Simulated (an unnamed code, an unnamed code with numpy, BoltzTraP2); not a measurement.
## MgO: |S| of electrons against n = N_ionised, fitted and tested on a withheld row

System: MgO, 2 Mg and 2 O in the cell, space group P6_3/mmc. Cell as run: a = 3.494, b = 3.494, c = 4.194 Å, angles 90.0, 90.0, 120.0°, 4 atoms. From the study “MgO: polar coupling, polarons and model mobilities”.

Method: DFT PBEsol, scalar-relativistic, plane waves, PAW (unnamed code). Settings shared by all rows: cutoff 420 eV. The relaxation-time mobilities include in-scattering, computed again from the inputs after a first pass without it. The continuum model cannot tell whether a carrier traps itself on a few atoms, as holes do in many halides and oxides. Two models stand side by side: the polaron model dresses the carrier and counts polar modes alone, while the relaxation-time model keeps the bare mass and adds acoustic and impurity scattering, so their mobilities need not agree. Hellwarth's formula also reads low where kT is well under the phonon energy, by about 3kT/2ħω. These are closed-form models on parabolic, isotropic bands, good for trends.

Parabolic valleys; elastic rates added, polar scattering with in-scattering (Rode's ladder).

The table, with one value held back:

```csv
n = N_ionised (cm⁻³),|S| of electrons (μV/K)
1.000e15,910
1.000e16,714
1.000e17,?
1.000e18,334
1.000e19,145
1.000e20,45
```

**Question.** What |S| of electrons should the row at n = N_ionised = 1.000e17 cm⁻³ hold? Fit a suitable law to the other rows.

**Law.** For a non-degenerate semiconductor the Seebeck coefficient moves by (k/e) ln 10 = 198 μV/K for each decade of carriers, a straight line in log10 n. Only rows with |S| over 200 μV/K (a picked bound, near the onset of degeneracy) and past any maximum of |S| are used. In symbols, S = c0 + c1 log10 n, with |S| of electrons in μV/K.

**Fit.** Least squares on 3 rows: the means are 16.3333 for log10 n and 652.667 for the value; the sums about the means are Sxx = 4.66667 and Sxy = -894.667. So c1 = Sxy/Sxx = -191.71 and c0 = 652.667 − c1 × 16.3333 = 3784.

```csv
n = N_ionised (cm⁻³),log10 n,computed,fit,computed − fit
1.000e15,15,910,908.3,1.7
1.000e16,16,714,716.6,-2.6
1.000e18,18,334,333.2,0.8
```

The slope is -192 μV/K a decade, 97 % of the non-degenerate 198.

**Prediction.** At n = N_ionised = 1.000e17 cm⁻³, log10 n = 17, so the law predicts 524.9 μV/K. The computed value is 523 μV/K, 1.9 below the prediction (0.4 % of it). The row lies between fitted rows, so this is an interpolation.

Wall times in the study that this comes from, which may hold more runs than are used here (PBEsol, MgO, 4 atoms), all on 2 threads of Arm Neoverse N1, shared host:

| program | run | k-mesh | cutoff | dense mesh | runs | wall time |
| --- | --- | --- | --- | --- | --- | --- |
| unnamed code | SCF | 6×6×4 | 420 eV | – | 1 | 0.97 s |
| unnamed code | cell relaxation | 9×9×6 | 420 eV | – | 2 | 4.3 to 13 s each |
| unnamed code | SCF, dense-mesh levels and bands, from a saved state | 9×9×6 | 420 eV | 21×21×14 | 1 | 14 s |
| unnamed code | SCF and states at listed k-points, from a saved state | 9×9×6 | 420 eV | – | 1 | 6.3 s |
| BoltzTraP2 | BoltzTraP2 interpolation and integration | – | – | 21×21×14 | 1 | 7.3 s |
| unnamed code | SCF and states at listed k-points | 6×6×4 | 420 eV | – | 4 | 1.4 to 1.5 s each |
| unnamed code | relaxation of atoms and states at listed k-points | 6×6×4 | 420 eV | – | 2 | 8.5 to 8.8 s each |
| unnamed code | DFPT phonons | 9×9×6 | 420 eV | – | 1 | 2 min |

[Launcher and loader lines and one remark on files are left out of these logs.]

[Logs are printed without paths, hosts, clocks, repeated set-up lines and the standing remarks that a program may print on its own settings, such as how far it seeks lower states.]

[Hosts, paths, dates, database ids (printed as entryN), source tags and the programs' standing remarks are cut or masked in the printed files.]
